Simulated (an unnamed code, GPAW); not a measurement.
## Energy-loss spectra of Te2Pd (model structure) at finite momentum

What would EELS show for Te2Pd (model structure) at finite q? The structure is a model built here, which may or may not match a known phase. The cell is first relaxed with the unnamed code.

Program: GPAW 26.7.0. Level of theory: DFT, LDA, plane-wave PAW (GPAW data sets), scalar-relativistic, RPA, finite momentum transfer. Results are calculated unless marked as measured.

### Step 1. Set-up

The cell holds 3 atoms: 2 Te and 1 Pd. Cell: a = 3.991 Å, b = 3.991 Å, c = 29.276 Å, α = 90.0°, β = 90.0°, γ = 120.0°. All Ni replaced by Pd in a single layer of NiTe2. Vacuum lies along c. The height across the vacuum is the one that the program set for its solve, not the one typed.

### Step 2. Relaxation

The structure was built or cut out here, so it is relaxed before any spectrum is computed.

This step: DFT, LDA, plane-wave PAW, default files, scalar-relativistic, relaxation (unnamed code).

input.yaml

```yaml
crystal:
  lattice:
    - [3.9913087489, 2.9e-09, 0.0]
    - [-1.995654377, 3.4565747695, 0.0]
    - [0.0, 0.0, 18.6485]
  atoms:
    - { symbol: Te, position: [0.0, 0.0, 0.57340769] }
    - { symbol: Te, position: [0.6666666667, 0.3333333333, 0.42659231] }
    - { symbol: Pd, position: [0.3333333333, 0.6666666667, 0.5] }
  periodic: [true, true, false]
kpoints:
  mp_grid: { grid: [7, 7, 1] }
scf:
  occupations: { method: fermi_dirac, width: 0.05 }
hamiltonian:
  xc: lda
output:
  forces: true
  stress: true
relax:
  f_tol: 0.02
  max_steps: 50
  cell: {}
```

Started as:

```
$ dft run input.yaml --threads 1 --pin off --max-ram 4096MiB --backend cpu --events-out ev --progress --plain --runs-dir out
```

Numbers of over 12 decimals in the logs are rounded to 6 here.

The program printed:

```text
[...]
F+E_penalty+E_count = -20499.53467726 eV   max|allowed force component| = 5.512e-3 eV/Å   (the final SCF, on the basis selected at the relaxed cell)
  cell:  # Å, volume = 390.9625 Å³
    - [3.926884, 2.8750741767105836e-9, 0]
    - [-1.963442, 3.400781, 0]
    - [0, 0, 29.27577322786]
  atoms:
    - { symbol: Te, position: [0, 0, 0.365010] }
    - { symbol: Te, position: [0.666667, 0.333333, 0.271984] }
    - { symbol: Pd, position: [0.333333, 0.666667, 0.318497] }
[key lines of the parts left out:]
SCF converged after 5 iterations
Free energy (F): -20499.534677 eV
Fermi energy:    -4.637427 eV
P = ½ c Tr σ = 0.0047 N/m
```

Elapsed: 31 s, on 1 thread of Arm Neoverse V2, shared host; peak memory 0.49 GiB.

With the open boundary the program solves in a cell lengthened to 29.3 Å along the normal; volumes below are of that cell.

Relaxation path:

| step | energy less that of the first step (eV) | largest force component (eV/Å) | volume (Å³) |
| --- | --- | --- | --- |
| 1 | 0.0000 | 0.4096 | 403.90 |
| 2 | 0.1030 | 1.2399 | 394.65 |
| 3 | -0.0319 | 0.0403 | 395.42 |
| 4 | -0.0340 | 0.0241 | 391.65 |
| 5 | -0.0341 | 0.0055 | 390.96 |
| 6* | -0.0335 | 0.0055 | 390.96 |

Relaxation steps marked * repeat the geometry before them on a plane-wave basis chosen anew for their cell, so energy and pressure can jump there. Relaxation step 2 was tried and not accepted.

The run keeps the 12 symmetry operations that it works with, so distortions that break them were not tested.

| cell as run | before | after | change |
| --- | --- | --- | --- |
| a (Å) | 3.991 | 3.927 | -1.6 % |
| b (Å) | 3.991 | 3.927 | -1.6 % |

Final coordinates:

```xyz
3
Lattice="3.9269 0.0000 0.0000 -1.9634 3.4008 0.0000 0.0000 0.0000 29.2758" Properties=species:S:1:pos:R:3
Te    0.0000    0.0000   10.6859
Te    1.9634    1.1336    7.9626
Pd    0.0000    2.2672    9.3242
```

The relaxation ends with a largest force component of 0.0055 eV/Å.

### Step 3. Ground state

The self-consistent density comes first; it also tells whether there is a gap, which decides the occupations and the need for a Drude term.

This step: DFT, LDA, plane-wave PAW (GPAW data sets), scalar-relativistic, ground state (GPAW 26.7.0).

The cell differs from the one that the last finished run ended in (c 29.276 → 18.648 Å).

gs.py

```python
from ase import Atoms
from ase.dft.bandgap import bandgap
from gpaw import GPAW, PW, FermiDirac

atoms = Atoms(['Te', 'Te', 'Pd'],
              cell=[[3.926883582501, 0.000000002864, 0.000000000000],
                    [-1.963441793731, 3.400780938717, 0.000000000000],
                    [0.000000000000, 0.000000000000, 18.648500000000]],
              scaled_positions=[[1.000000000000, 1.000000000000, 0.573019159500],
                                [0.666666666667, 0.333333333333, 0.426980840500],
                                [0.333333333333, 0.666666666667, 0.500000000000]],
              pbc=[True, True, False])
atoms.calc = GPAW(mode=PW(500), xc='LDA', kpts={'size': (7, 7, 1), 'gamma': True},
                  occupations=FermiDirac(0.05), maxiter=150, txt='gs.txt')
print('energy (eV)', atoms.get_potential_energy())
print('Fermi level (eV)', atoms.calc.get_fermi_level())
print('valence electrons', atoms.calc.get_number_of_electrons())
print('gap (eV)', bandgap(atoms.calc, output=None)[0])
print('direct gap (eV)', bandgap(atoms.calc, direct=True, output=None)[0])
atoms.calc.write('gs.gpw')
```

Started as:

```
$ OMP_NUM_THREADS=1 python gs.py
```

The program printed:

```text
__  _  _
 | _ |_)|_||  |
 |__||  | ||/\| - 26.7.0

Versions:
  Python: 3.12.14
  ASE:    3.29.0
  Numpy:  2.5.5
  Scipy:  1.18.1
  Libxc:  7.0.0

Input parameters:
  mode=PW(ecut=500.0),
  kpts=MonkhorstPack(size=(7, 7, 1), gamma=True),
  maxiter=150,
  occupations=Occupations(name='fermi-dirac', width=0.05, fixmagmom=False),
  xc=XC(name='LDA')

Diagonalizing LCAO Hamiltonian
Converting LCAO to pw mode

[...]
|         18 |         3.612 |     0.000 |
|         19 |         3.926 |     0.000 |

Gap: 0.277 eV
Transition (v -> c):
  (s=0, k=0, n=13, [0.00, 0.00, 0.00]) -> (s=0, k=6, n=14, [0.43, 0.29, 0.00])
Direct/indirect transitions are different
Direct gap: 1.026 eV
Transition at: (s=0, k=1, n=13, [0.14, 0.00, 0.00])
vacuum-level: 3.662  # V

--- standard output ---
energy (eV) -13.564411
Fermi level (eV) -0.993024
valence electrons 28.0
gap (eV) 0.277370
direct gap (eV) 1.025780
[key lines of the parts left out:]
Converged in 18 steps
Free energy:     -13.566084
dipole moment: (-7.212470, -15.284970, -0.000539)  # |e|*Ang
```

Read-outs, printed or worked out from the files:

- energy: -13.56 eV
- Fermi energy: -0.9930 eV
- gap on the k-mesh: 0.2774 eV
- direct gap on the mesh: 1.026 eV
- electrons: 28

There is a gap, 0.28 eV on this mesh (points off the mesh can give less).

### Step 4. Bands for the response

At the fixed density, many empty bands are solved on the mesh of the response, since the spectrum sums over them.

This step: DFT, LDA, plane-wave PAW (GPAW data sets), scalar-relativistic, bands at fixed density (GPAW 26.7.0).

nscf.py

```python
from ase.dft.bandgap import bandgap
from gpaw import GPAW, FermiDirac

calc = GPAW('gs.gpw').fixed_density(kpts={'size': (24, 24, 1), 'gamma': True}, nbands=60, convergence={'bands': 54},
                                    occupations=FermiDirac(0.001), txt='nscf.txt')
print('gap (eV)', bandgap(calc, output=None)[0])
print('direct gap (eV)', bandgap(calc, direct=True, output=None)[0])
print('top band over the Fermi level (eV)', min(calc.get_eigenvalues(kpt=k)[53] for k in range(len(calc.get_ibz_k_points()))) - calc.get_fermi_level())
calc.write('full.gpw', mode='all')
```

Started as:

```
$ OMP_NUM_THREADS=1 python nscf.py
```

The program printed:

```text
Diagonalizing LCAO Hamiltonian
Converting LCAO to pw mode
convergence criteria:
- Maximum integral of absolute [eigenst]ate change: 4e-08 eV^2 / valence electron
maximum number of iterations: 150

SCF iterations
|iter     |      energy | eigst |  dens |
|iter:   1||             | +3.56 |       |
|iter:   2||             | +2.18 |       |
|iter:   3||             | +1.29 |       |
[...]
|iter:  25||             | -7.26 |       |
|iter:  26||             | -7.35 |       |
|iter:  27||             | -7.47c|       |
SCF steps: 27
  __  _  _
 | _ |_)|_||  |
 |__||  | ||/\| - 26.7.0

Versions:
  Python: 3.12.14
  ASE:    3.29.0
  Numpy:  2.5.5
  Scipy:  1.18.1
  Libxc:  7.0.0

Input parameters:
  mode=PW(ecut=500.0),
  convergence={'bands': 54},
  gpts=array([21, 21, 98]),
  kpts=MonkhorstPack(size=(24, 24, 1), gamma=True),
  maxiter=150,
  nbands=60,
  occupations=Occupations(name='fermi-dirac', width=0.001, fixmagmom=False),
  parallel={},
  xc=XC(name='LDA')

--- standard output ---
gap (eV) 0.189893
direct gap (eV) 0.608019
top band over the Fermi level (eV) 17.010557
```

This step gave:

| Item | Value |
| --- | --- |
| gap on the k-mesh | 0.1899 eV |
| direct gap on the mesh | 0.6080 eV |

### Step 5. Loss at finite momentum

The inverse dielectric function at finite momentum is what electrons and inelastic X-rays measure.

This step: DFT, LDA, plane-wave PAW (GPAW data sets), scalar-relativistic, RPA, finite momentum transfer (GPAW 26.7.0).

eels.py

```python
import numpy as np
from gpaw.response.df import DielectricFunction

df = DielectricFunction('full.gpw', frequencies={'type': 'nonlinear', 'domega0': 0.03, 'omega2': 8},
                        ecut=30,
                        eta=0.15,
                        nbands=54,
                        truncation='2D',
                        txt='df.txt')
for i, q_c in enumerate([[0.0416666667, 0.0000000000, 0.0000000000], [0.0833333333, 0.0000000000, 0.0000000000], [0.2083333333, 0.0000000000, 0.0000000000], [0.3333333333, 0.0000000000, 0.0000000000], [0.5000000000, 0.0000000000, 0.0000000000]]):
    df.get_eels_spectrum(xc='RPA', q_c=np.array(q_c), filename=f'eels_{i}.csv')
```

Started as:

```
$ OMP_NUM_THREADS=1 python eels.py
```

The program printed:

```text
Using integrator: PointIntegrator
NonLinearFrequencyDescriptor(from 0.000 to 70.925 eV, 507 points)
Nonperiodic BCs:  [False False  True]
Using integrator: PointIntegrator
NonLinearFrequencyDescriptor(from 0.000 to 70.925 eV, 507 points)
Nonperiodic BCs:  [False False  True]

Calculating chi0 body with:
    Ground state adapter containing:
    Number of spins: 1
    Number of kpoints: 576
    Number of irreducible kpoints: 61
    Number of completely occupied states: 14
    Number of partially occupied states: 14

    Linear response parametrization:
    q_c: [0.0416666667, 0.0, 0.0]
    Number of frequency points: 507
    Planewave cutoff: 30.0
    Number of bands: 54
    Number of planewaves: 95
    Broadening (eta): 0.15

Integrating chi0 body.

Symmetries of q_c:
    Direct symmetries (Uq -> q): 2
    Indirect symmetries (TUq -> q): 0
In total 2 allowed symmetries.

300 groups of equivalent kpoints. 47.916667% reduction.

Integral kind: spectral function
```

Read-outs, printed or worked out from the files:

| Item | Value |
| --- | --- |
| centre of weight of the strongest loss peak in the window | 3.774 eV |

The loss function −Im 1/ε(q,E) has structure finer than the step of the table below, so its rows give means over 1 eV, whole bins alone (the curve runs from 0 to 17.0 eV). Peaks (eV: height): q = 0.08 Å⁻¹ 3.7: 1.71, 7.4: 1.64, 10.4: 1.27; q = 0.15 Å⁻¹ 3.8: 0.714, 7.6: 0.874, 10.7: 0.990, 14.2: 0.888; q = 0.38 Å⁻¹ 15.8: 0.677; q = 0.62 Å⁻¹ 7.0: 0.215; q = 0.92 Å⁻¹ 7.3: 0.144.

The momentum lies along (0.87, 0.50, 0.00); shown as far as the bands summed reach, 17 eV; for a sheet the height is as the program scales it. Table of loss function −Im 1/ε(q,E) by energy loss; means over each step:

| energy loss (eV) | q = 0.08 Å⁻¹ | q = 0.15 Å⁻¹ | q = 0.38 Å⁻¹ | q = 0.62 Å⁻¹ | q = 0.92 Å⁻¹ |
| --- | --- | --- | --- | --- | --- |
| 1 | 0.154 | 0.0561 | 0.0200 | 0.0112 | 0.00808 |
| 2 | 0.480 | 0.160 | 0.0505 | 0.0418 | 0.0284 |
| 3 | 0.814 | 0.287 | 0.102 | 0.0712 | 0.0582 |
| 4 | 1.23 | 0.580 | 0.180 | 0.102 | 0.0585 |
| 5 | 0.678 | 0.409 | 0.190 | 0.110 | 0.0680 |
| 6 | 0.956 | 0.444 | 0.238 | 0.162 | 0.103 |
| 7 | 1.40 | 0.638 | 0.243 | 0.205 | 0.133 |
| 8 | 1.33 | 0.818 | 0.260 | 0.155 | 0.122 |
| 9 | 1.02 | 0.751 | 0.283 | 0.156 | 0.106 |
| 10 | 1.12 | 0.796 | 0.336 | 0.191 | 0.120 |
| 11 | 1.10 | 0.944 | 0.409 | 0.218 | 0.139 |
| 12 | 0.948 | 0.954 | 0.476 | 0.265 | 0.151 |
| 13 | 0.742 | 0.801 | 0.500 | 0.292 | 0.170 |
| 14 | 0.765 | 0.853 | 0.533 | 0.341 | 0.205 |
| 15 | 0.622 | 0.819 | 0.616 | 0.387 | 0.225 |
| 16 | 0.485 | 0.673 | 0.667 | 0.460 | 0.277 |

### Step 6. Outcome

```yaml
centre_of_weight_of_the_strongest_loss_peak_in_the_window: 3.77 eV
```

What this shows: At q = 0.08 Å⁻¹ the loss function has distinct maxima near 3.7 eV, 7.5 eV, 10.4 eV and 14.1 eV. Heights and fine structure depend on the k-mesh and the broadening typed. Spin-orbit coupling is left out although heavy atoms are present. The window ends at 17 eV, and stronger loss can lie above it. Excitons are missing, and the LDA gap sets the onset of loss too low as a rule.

[Machine, clock and banner lines and Python warnings are left out of the logs.]

[Logs are printed without paths, hosts, clocks, repeated set-up lines and the standing remarks that a program may print on its own settings, such as how far it seeks lower states.]

[Hosts, paths, dates, database ids (printed as entryN), source tags and the programs' standing remarks are cut or masked in the printed files.]
